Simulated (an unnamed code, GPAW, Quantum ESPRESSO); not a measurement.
# Simulated XPS, UPS and emission spectra of MnS, part 2 of 3

Wanted: projected DOS of MnS, weighted into photoemission and X-ray emission spectra, at several levels of theory.

unnamed code, Quantum ESPRESSO 7.5 and GPAW 26.7.0; DFT, PBE, plane-wave PAW, default files, scalar-relativistic (the session's first sound run).

So far. Step 2 (The base run): At the Fermi level the DOS is 0.94 states/eV a cell, and on the broadened curves Mn 3d holds 60 % of the total there.

### Step 3. With a Hubbard U

This step: DFT, PBE+U, plane-wave PAW, default files, scalar-relativistic (unnamed code).

Semilocal functionals spread d and f electrons too much; a Hubbard U localises them.

Contents of input.yaml:

```yaml
crystal:
  lattice:
    - [1.8299960138, 1.0565486912, 2.9709202777]
    - [-1.8299960138, 1.0565486912, 2.9709202777]
    - [0.0, -2.1130973823, 2.9709202777]
  atoms:
    - { symbol: Mn, position: [0.0, 0.0, 0.0], spin: 4.0 }
    - { symbol: S, position: [0.5, 0.5, 0.5] }
magnetization:
  spin_polarized: true
kpoints:
  mp_grid: { grid: [14, 14, 14] }
  band_path:
    path:
      - [[0.0, 0.0, 0.0], [0.5, 0.5, 0.5], [0.749018, 0.250982, 0.5]]
      - [[0.5, -0.250982, 0.250982], [0.5, 0.0, 0.0], [0.0, 0.0, 0.0], [0.375491, -0.375491, 0.0]]
      - [[0.624509, 0.0, 0.375491], [0.5, 0.0, 0.5], [0.0, 0.0, 0.0]]
    npoints: 12
scf:
  occupations: { method: fermi_dirac, width: 0.05 }
  n_extra_bands: 8
hamiltonian:
  xc: pbe
  pseudopotentials: { kind: paw }
  hubbard: [{ species: Mn, l: d, u_eff: 3.9 }]
output:
  forces: true
  stress: true
  dos:
    projected: true
    de: 0.05
    e_range: [-30, 12]
    nscf_kmesh: { grid: [22, 22, 22] }
  fatbands: true
```

The run is started by

```
$ dft run input.yaml --threads 2 --pin off --max-ram 6144MiB --backend cpu --events-out ev --progress --plain --runs-dir out
```

It took 40 s on 2 threads of Arm Neoverse V1, shared host; peak memory 0.96 GiB.

Numbers from this step:

| Property | Result |
| --- | --- |
| free energy | -4801.0734 eV |
| Fermi energy | 11.03 eV |
| gap by band count | 0.7014 eV |
| magnetization | 5.000 μB |
| absolute magnetization | 5.000 μB |
| site moments | 4.478, 0.1254 μB |
| pressure | 7.497 GPa |
| share of occupied states in no projected shell | 0.0103 of the occupied states in the window |
| DOS at the Fermi level | 0 states/eV/cell |

The electronic bands at the labelled points (eV, zero at the Fermi level; # counts the bands kept):

```
     point  up #6  up #7  up #8  up #9  down #4  down #5  down #6  down #7
         Γ  -2.00  -2.00  -1.95   1.60     1.39     1.39     1.59     1.59
   halfway  -4.07  -1.20  -1.20   3.33     1.89     2.02     2.02     2.79
         T  -4.61  -0.41  -0.41   2.46     2.68     2.68     2.81     3.10
   halfway  -4.62  -2.49  -1.61   4.06     2.31     2.34     2.73     3.04
        H2  -4.34  -4.34  -3.40   3.86     1.93     2.29     2.29     2.53
jump to H0  -4.34  -4.34  -3.40   3.86     1.93     2.29     2.29     2.53
   halfway  -4.65  -2.50  -1.62   4.11     2.31     2.33     2.73     3.03
         L  -4.63  -0.40  -0.40   2.52     2.67     2.68     2.80     3.15
   halfway  -4.09  -1.20  -1.17   3.36     1.90     2.02     2.03     2.77
         Γ  -2.00  -2.00  -1.95   1.60     1.39     1.39     1.59     1.59
   halfway  -3.86  -2.72  -0.54   4.36     1.85     2.10     2.32     2.63
        S0  -4.63  -4.07  -2.36   2.16     1.35     2.35     2.59     2.81
jump to S2  -4.63  -4.07  -2.36   2.16     1.35     2.35     2.59     2.81
   halfway  -4.83  -3.92  -3.26   1.08     0.69     2.05     2.18     2.92
         F  -4.58  -3.73  -3.68   0.47     0.31     1.85     1.90     2.95
   halfway  -2.90  -2.63  -2.59   3.38     0.91     1.62     2.30     2.72
         Γ  -2.00  -2.00  -1.95   1.60     1.39     1.39     1.59     1.59
```

Of the projections kept (Mn s, Mn d, S s, S p, not projected), the largest for each band there; the rest of the weight can lie on other orbitals:

```
point      up #6     up #7     up #8               up #9    down #4    down #5    down #6             down #7
    Γ   S p 0.99  S p 0.99  S p 0.99           Mn s 0.54  Mn d 0.95  Mn d 0.95  Mn d 0.92           Mn d 0.92
    T  Mn d 0.64  S p 0.80  S p 0.80  not projected 0.99  Mn d 0.99  Mn d 0.99  Mn d 0.94  not projected 0.99
   H2   S p 0.64  S p 0.64  S p 0.43           Mn s 0.62  Mn d 0.68  Mn d 0.90  Mn d 0.90           Mn d 0.92
   H0   S p 0.64  S p 0.64  S p 0.43           Mn s 0.62  Mn d 0.68  Mn d 0.90  Mn d 0.90           Mn d 0.92
    L  Mn d 0.65  S p 0.80  S p 0.80  not projected 0.99  Mn d 0.99  Mn d 0.99  Mn d 0.94  not projected 0.99
    Γ   S p 0.99  S p 0.99  S p 0.99           Mn s 0.54  Mn d 0.95  Mn d 0.95  Mn d 0.92           Mn d 0.92
```

Maxima picked by a test of local sharpness, so broad peaks and shoulders can be missing; peaks within 0.45 eV of a curve's cut are left out. Valence peaks, by row:

```
photon energy (eV)  binding energy (eV)  height (% of the maximum within 13 eV)  main shell  its share (%)
              21.2                  6.5                                   85.47       Mn 3d          75.72
              21.2                  5.6                                     100       Mn 3d          77.05
              21.2                  4.4                                   49.43        S 3p          55.84
              21.2                 3.35                                   63.85        S 3p          78.83
               150                 13.4                                   10.98        S 3s          74.52
               150                  6.5                                   84.26       Mn 3d           92.7
               150                  5.6                                     100       Mn 3d          92.99
               150                 4.55                                   35.54       Mn 3d          77.88
               150                 3.35                                    30.9       Mn 3d          52.12
              1487                 13.4                                   111.4        S 3s          95.37
              1487                  6.5                                   82.92       Mn 3d          73.04
              1487                  5.6                                     100       Mn 3d           72.1
              1487                  4.4                                   54.53        S 3p          45.92
              1487                 3.35                                   63.67        S 3p          71.71
              5950                 13.4                                   132.5        S 3s          96.08
              5950                  6.5                                   19.65       Mn 3d          41.08
              5950                 5.55                                   26.85       Mn 3d          35.69
              5950                 3.45                                   24.93        S 3p          61.73
              9252                 13.4                                   132.7        S 3s          95.79
              9252                 5.55                                   20.14       Mn 4s          27.41
              9252                 4.25                                   20.81        S 3s          33.67
```

Spectra as before, but with a recipe of its own (widths, and in some runs the light), which changes peak heights and what is resolved: Gaussian 0.45 eV, Lorentzian 0.1 eV plus 0.05 times the binding energy, unpolarised light, analyser at 54.7°, Fermi edge at 20 K; some photon energies differ too.

Side by side:

```
                               quantity  this run  base run  difference
DOS at the Fermi level (states/eV/cell)         0    0.9402      -0.940
```

### Step 4. With PBEsol

This step: DFT, PBEsol, plane-wave PAW, default files, scalar-relativistic (unnamed code).

The run is repeated with PBEsol on the same cell, to see how much the levels hang on the functional.

input.yaml: that of step 3 with these lines changed.

```diff
@@ -22,5 +22,4 @@
 hamiltonian:
-  xc: pbe
+  xc: pbesol
   pseudopotentials: { kind: paw }
-  hubbard: [{ species: Mn, l: d, u_eff: 3.9 }]
 output:
```

Wall time 34 s (2 threads); peak memory 0.77 GiB.

This step gave:

```
free energy                                    : -4754.4446 eV
energy at zero smearing                        : -4754.4403 eV
smearing term TS                               : 0.008438 eV
Fermi energy                                   : 10.63 eV
magnetization                                  : 4.574 μB
absolute magnetization                         : 4.574 μB
site moments                                   : 4.095, 0.1286 μB
pressure                                       : -6.832 GPa
share of occupied states in no projected shell : 0.012 of the occupied states in the window
DOS at the Fermi level                         : 0.9617 states/eV/cell
```

Electronic bands along the path, in eV, zero at the Fermi level; # counts the bands kept:

```
     point  up #6  up #7  up #8  up #9  down #4  down #5  down #6  down #7
         Γ  -1.96  -1.96  -1.91   1.76     0.15     0.15     0.18     0.26
   halfway  -2.60  -0.54  -0.54   3.52     0.63     0.63     0.66     1.87
         T  -2.40   0.50   0.50   2.62     1.20     1.20     1.40     3.16
   halfway  -2.48  -1.20  -0.64   4.37     0.94     1.02     1.35     2.02
        H2  -2.62  -2.35  -2.04   4.18     0.90     0.91     1.13     1.45
jump to H0  -2.62  -2.35  -2.04   4.18     0.90     0.91     1.13     1.45
   halfway  -2.49  -1.21  -0.66   4.41     0.94     1.00     1.36     2.02
         L  -2.42   0.50   0.50   2.68     1.19     1.20     1.39     3.21
   halfway  -2.60  -0.54  -0.52   3.55     0.62     0.64     0.67     1.86
         Γ  -1.96  -1.96  -1.91   1.76     0.15     0.15     0.18     0.26
   halfway  -2.27  -1.87   0.25   4.51     0.64     0.79     1.06     1.24
        S0  -2.47  -2.16  -1.38   2.48     0.12     1.31     1.45     1.46
jump to S2  -2.47  -2.16  -1.38   2.48     0.12     1.31     1.45     1.46
   halfway  -2.60  -2.36  -2.14   1.39    -0.59     0.96     1.42     1.46
         F  -2.65  -2.65  -2.15   0.79    -1.02     0.71     1.45     1.45
   halfway  -1.97  -1.95  -1.54   3.70    -0.46     0.48     1.31     1.32
         Γ  -1.96  -1.96  -1.91   1.76     0.15     0.15     0.18     0.26
```

Of the projections kept (Mn s, Mn d, S s, S p, not projected), the largest for each band there; the rest of the weight can lie on other orbitals:

```
point      up #6      up #7      up #8               up #9    down #4    down #5    down #6             down #7
    Γ   S p 0.99   S p 0.99   S p 0.99           Mn s 0.56  Mn d 0.94  Mn d 0.94  Mn d 0.94           Mn d 0.95
    T  Mn d 0.86   S p 0.61   S p 0.61  not projected 0.99  Mn d 0.99  Mn d 0.99  Mn d 0.92  not projected 0.99
   H2  Mn d 0.81  Mn d 0.91  Mn d 0.62           Mn s 0.61  Mn d 0.90  Mn d 0.90  Mn d 0.73           Mn d 0.92
   H0  Mn d 0.81  Mn d 0.91  Mn d 0.62           Mn s 0.61  Mn d 0.90  Mn d 0.90  Mn d 0.73           Mn d 0.92
    L  Mn d 0.86   S p 0.61   S p 0.61  not projected 0.99  Mn d 0.99  Mn d 0.99  Mn d 0.92  not projected 0.99
    Γ   S p 0.99   S p 0.99   S p 0.99           Mn s 0.56  Mn d 0.94  Mn d 0.94  Mn d 0.94           Mn d 0.95
```

This run's widths, added to any smearing of the DOS itself: Gaussian 0.6 eV, Lorentzian 0.1 eV. Table of intensity by binding energy, zero at the Fermi level; values in % of the maximum within 13 eV:

```
binding energy (eV)  21.2 eV  150 eV  1486.7 eV  5950 eV  9251.7 eV
                 -1    0.618   0.415      0.292   0.0751     0.0608
                  0     15.0    10.2       6.70     1.29      0.915
                  1     27.9    16.5       12.5     3.41       2.78
                  2     46.2    38.3       25.4     7.30       6.29
                  3     94.8    91.6       49.5     7.25       4.71
                  4     73.2    29.0       25.1     5.41       3.83
                  5     86.6    37.6       32.1     8.10       6.30
                  6     60.7    15.4       22.3     10.1       9.43
                  7     12.1    3.40       4.99     2.70       2.65
                  8    0.775   0.303      0.391    0.206      0.195
                  9    0.358   0.171      0.273    0.180      0.174
                 10    0.223   0.132      0.314    0.255      0.252
                 11    0.154   0.139      0.541    0.501      0.499
                 12        -   0.325       1.96     1.94       1.94
                 13        -    15.7        110      110        110
                 14        -    5.57       43.3     44.7       45.2
                 15        -   0.367       2.73     2.85       2.89
                 16        -  0.0791      0.426    0.419      0.421
```

Maxima picked by a test of local sharpness, so broad peaks and shoulders can be missing; peaks within 0.45 eV of a curve's cut are left out. Valence peaks, by row:

```
photon energy (eV)  binding energy (eV)  height (% of the maximum within 13 eV)  main shell  its share (%)
              21.2                  4.8                                   91.32        S 3p           80.2
              21.2                 3.35                                     100        S 3p          72.28
               150                13.25                                   19.47        S 3s          84.77
               150                 4.75                                      42       Mn 3d          72.72
               150                  2.8                                     100       Mn 3d          94.44
               150                  0.5                                   16.63       Mn 3d          82.12
              1487                13.25                                   138.4        S 3s          97.24
              1487                  4.8                                   33.97        S 3p          53.76
              1487                  2.8                                   51.84       Mn 3d           78.6
              5950                13.25                                   138.9        S 3s          97.37
              5950                 5.75                                   10.27       Mn 4s          44.85
              5950                  2.4                                   9.421        S 3s          32.23
              9252                13.25                                   139.1        S 3s          97.12
              9252                 5.95                                   9.455       Mn 4s          58.99
              9252                 2.35                                   7.793        S 3s          40.52
```

Spectra as before, but with a recipe of its own (widths, and in some runs the light), which changes peak heights and what is resolved: Gaussian 0.6 eV, Lorentzian 0.1 eV plus 0 times the binding energy, linear light, analyser at 0°, Fermi edge at 300 K; some photon energies differ too.

Side by side:

```
                               quantity  this run  base run  difference
DOS at the Fermi level (states/eV/cell)    0.9617    0.9402      0.0215
```

### Step 5. Without spin

This step: DFT, PBE, plane-wave PAW, default files, scalar-relativistic (unnamed code).

Switching spin off shows what the exchange splitting does.

input.yaml: that of step 4 with these lines changed.

```diff
@@ -6,6 +6,4 @@
   atoms:
-    - { symbol: Mn, position: [0.0, 0.0, 0.0], spin: 4.0 }
+    - { symbol: Mn, position: [0.0, 0.0, 0.0] }
     - { symbol: S, position: [0.5, 0.5, 0.5] }
-magnetization:
-  spin_polarized: true
 kpoints:
@@ -22,3 +20,3 @@
 hamiltonian:
-  xc: pbesol
+  xc: pbe
   pseudopotentials: { kind: paw }
```

It took 15 s on 2 threads; peak memory 0.54 GiB.

Numbers from this step:

```yaml
free_energy: -4799.8138 eV
energy_at_zero_smearing: -4799.7741 eV
smearing_term_ts: 0.07936 eV
fermi_energy: 10.11 eV
pressure: -22.71 GPa
share_of_occupied_states_in_no_projected_shell: 0.0113 of the occupied states in the window
dos_at_the_fermi_level: 10.88 states/eV/cell
```

Electronic bands along the path, in eV, zero at the Fermi level; # counts the bands kept:

```
     point     #2     #3     #4     #5     #6     #7     #8    #9
         Γ  -1.70  -1.65  -0.92  -0.92  -0.90  -0.83  -0.83  2.75
   halfway  -3.10  -3.10  -0.56  -0.56  -0.36   0.94   0.94  4.50
         T  -3.75  -3.75  -0.15  -0.15   0.10   2.15   2.15  3.50
   halfway  -4.28  -3.77  -0.29  -0.22   0.03   0.89   1.19  5.33
        H2  -4.80  -4.35  -0.26  -0.26   0.03   0.14   0.18  5.31
jump to H0  -4.80  -4.35  -0.26  -0.26   0.03   0.14   0.18  5.31
   halfway  -4.28  -3.74  -0.30  -0.23   0.03   0.88   1.17  5.42
         L  -3.73  -3.70  -0.17  -0.16   0.09   2.14   2.15  3.56
   halfway  -3.09  -3.06  -0.56  -0.55  -0.36   0.94   0.94  4.51
         Γ  -1.70  -1.65  -0.92  -0.92  -0.90  -0.83  -0.83  2.75
   halfway  -3.45  -3.37  -0.57  -0.37   0.01   0.03   1.79  5.38
        S0  -4.89  -3.53  -0.81  -0.07   0.10   0.27   0.55  3.73
jump to S2  -4.89  -3.53  -0.81  -0.07   0.10   0.27   0.55  3.73
   halfway  -3.89  -3.31  -1.35  -0.18   0.01   0.05   0.35  2.65
         F  -3.23  -3.18  -1.73  -0.49   0.03   0.03   0.37  2.10
   halfway  -2.81  -2.77  -1.33  -0.66   0.06   0.07   0.53  4.94
         Γ  -1.70  -1.65  -0.92  -0.92  -0.90  -0.83  -0.83  2.75
```

Of the projections kept (Mn s, Mn d, S s, S p, not projected), the largest for each band there; the rest of the weight can lie on other orbitals:

```
point        #2        #3         #4         #5         #6         #7         #8                  #9
    Γ  S p 0.99  S p 0.99  Mn d 0.97  Mn d 0.97  Mn d 0.97  Mn d 0.97  Mn d 0.97           Mn s 0.59
    T  S p 0.59  S p 0.59  Mn d 1.00  Mn d 1.00  Mn d 0.91  Mn d 0.60  Mn d 0.60  not projected 0.99
   H2  S p 0.89  S p 0.70  Mn d 0.91  Mn d 0.91  Mn d 1.00  Mn d 0.74  Mn d 0.92           Mn s 0.62
   H0  S p 0.89  S p 0.70  Mn d 0.91  Mn d 0.91  Mn d 1.00  Mn d 0.74  Mn d 0.92           Mn s 0.62
    L  S p 0.59  S p 0.59  Mn d 1.00  Mn d 1.00  Mn d 0.91  Mn d 0.59  Mn d 0.59  not projected 0.99
    Γ  S p 0.99  S p 0.99  Mn d 0.97  Mn d 0.97  Mn d 0.97  Mn d 0.97  Mn d 0.97           Mn s 0.59
```

This run's widths, added to any smearing of the DOS itself: Gaussian 0.6 eV, Lorentzian 0.2 eV plus 0.08 an eV of depth. Intensity against binding energy, zero at the Fermi level; values in % of the maximum within 13 eV:

```
binding energy (eV)  21.2 eV  100 eV  1486.7 eV  5950 eV
                 -1     3.08    3.14       3.67    0.835
                  0     57.8    75.5       76.0     11.3
                  1     30.4    36.9       37.8     5.37
                  2     13.6    5.81       9.85     2.33
                  3     57.1    14.9       33.5     7.83
                  4     86.9    21.4       51.2     13.5
                  5     50.1    9.59       32.1     13.8
                  6     32.8    5.93       22.6     11.9
                  7     6.44    1.35       5.51     3.38
                  8     2.33   0.621       3.30     2.58
                  9     1.28   0.462       3.55     3.28
                 10    0.828   0.472       5.17     5.24
                 11    0.583   0.700       9.97     10.6
                 12        -    1.78       29.3     31.6
                 13        -    5.47       94.4      102
                 14        -    3.24       57.9     63.5
                 15        -    1.02       17.6     19.3
```

Spectra as before, but with a recipe of its own (widths, and in some runs the light), which changes peak heights and what is resolved: Gaussian 0.6 eV, Lorentzian 0.2 eV plus 0.08 times the binding energy, linear light, analyser at 0°, Fermi edge at 300 K; some photon energies differ too.

The two runs compared:

```
                               quantity  this run  base run  difference
DOS at the Fermi level (states/eV/cell)    10.875    0.9402        9.94
```

### Step 6. The same cell in Quantum ESPRESSO

This step: DFT, PBE, plane waves, ultrasoft GBRV pseudopotentials, scalar-relativistic (Quantum ESPRESSO 7.5).

The main run's cell is run in Quantum ESPRESSO, with other potentials, to see which digits hang on the program.

Contents of scf.in:

```
&control
  calculation = 'scf'
  prefix = 'pes'
  outdir = './tmp'
  pseudo_dir = './pp'
  tprnfor = .true.
  tstress = .true.
/
&system
  ibrav = 0
  nat = 2
  ntyp = 2
  ecutwfc = 40.0
  ecutrho = 200.0
  occupations = 'smearing'
  nbnd = 20
  smearing = 'fd'
  degauss = 0.00367
  nspin = 2
  starting_magnetization(1) = 0.267
/
&electrons
  conv_thr = 2e-09
  mixing_beta = 0.3
  electron_maxstep = 120
/
ATOMIC_SPECIES
Mn 54.9380 mn_pbe_v1.5.uspp.F.UPF
S 32.0600 s_pbe_v1.4.uspp.F.UPF
CELL_PARAMETERS angstrom
 1.829996014 1.056548691 2.970920278
 -1.829996014 1.056548691 2.970920278
 0.000000000 -2.113097382 2.970920278
ATOMIC_POSITIONS crystal
Mn 0.000000000 0.000000000 0.000000000
S 0.500000000 0.500000000 0.500000000
K_POINTS automatic
14 14 14 0 0 0
```

The run is started by

```
$ OMP_NUM_THREADS=1 mpirun -n 2 pw.x -nk 2 -in scf.in > scf.out
```

This step gave:

| Item | Value |
| --- | --- |
| free energy | -3202.4967 eV |
| Fermi energy | 10.72 eV |
| pressure | -1.879 GPa |
| absolute magnetization | 4.63 μB |
| magnetization | 4.63 μB |
| site moments | 4.146, 0.1375 μB |

The cell carries a net spin moment of 4.63 μB and an absolute one of 4.63 μB.

### Step 7. Quantum ESPRESSO: denser mesh

The levels for the density of states are solved on the fixed potential, without another SCF cycle.

nscf.in, as its differences from scf.in of step 6:

```diff
@@ -1,3 +1,3 @@
 &control
-  calculation = 'scf'
+  calculation = 'nscf'
   prefix = 'pes'
@@ -5,4 +5,3 @@
   pseudo_dir = './pp'
-  tprnfor = .true.
-  tstress = .true.
+  verbosity = 'high'
 /
@@ -25,2 +24,3 @@
   electron_maxstep = 120
+  diago_full_acc = .true.
 /
@@ -37,2 +37,2 @@
 K_POINTS automatic
-14 14 14 0 0 0
+20 20 20 0 0 0
```

The run is started by

```
$ OMP_NUM_THREADS=1 mpirun -n 2 pw.x -nk 2 -in nscf.in > nscf.out
```

Numbers from this step:

| Item | Value |
| --- | --- |
| Fermi energy | 10.70 eV |

(Part 2 of 3 ends here.)

[Logs are printed without paths, hosts, clocks, repeated set-up lines and the standing remarks that a program may print on its own settings, such as how far it seeks lower states.]

[Hosts, paths, dates, database ids (printed as entryN), source tags and the programs' standing remarks are cut or masked in the printed files.]

[Maps of the electrostatic potential energy from the unnamed code leave out the sawtooth potential of an applied field or a dipole correction, so their vacuum need not be flat; work functions include it.]

[Peak lists hold at most the 14 tallest peaks of each spectrum; further lines can be left out.]
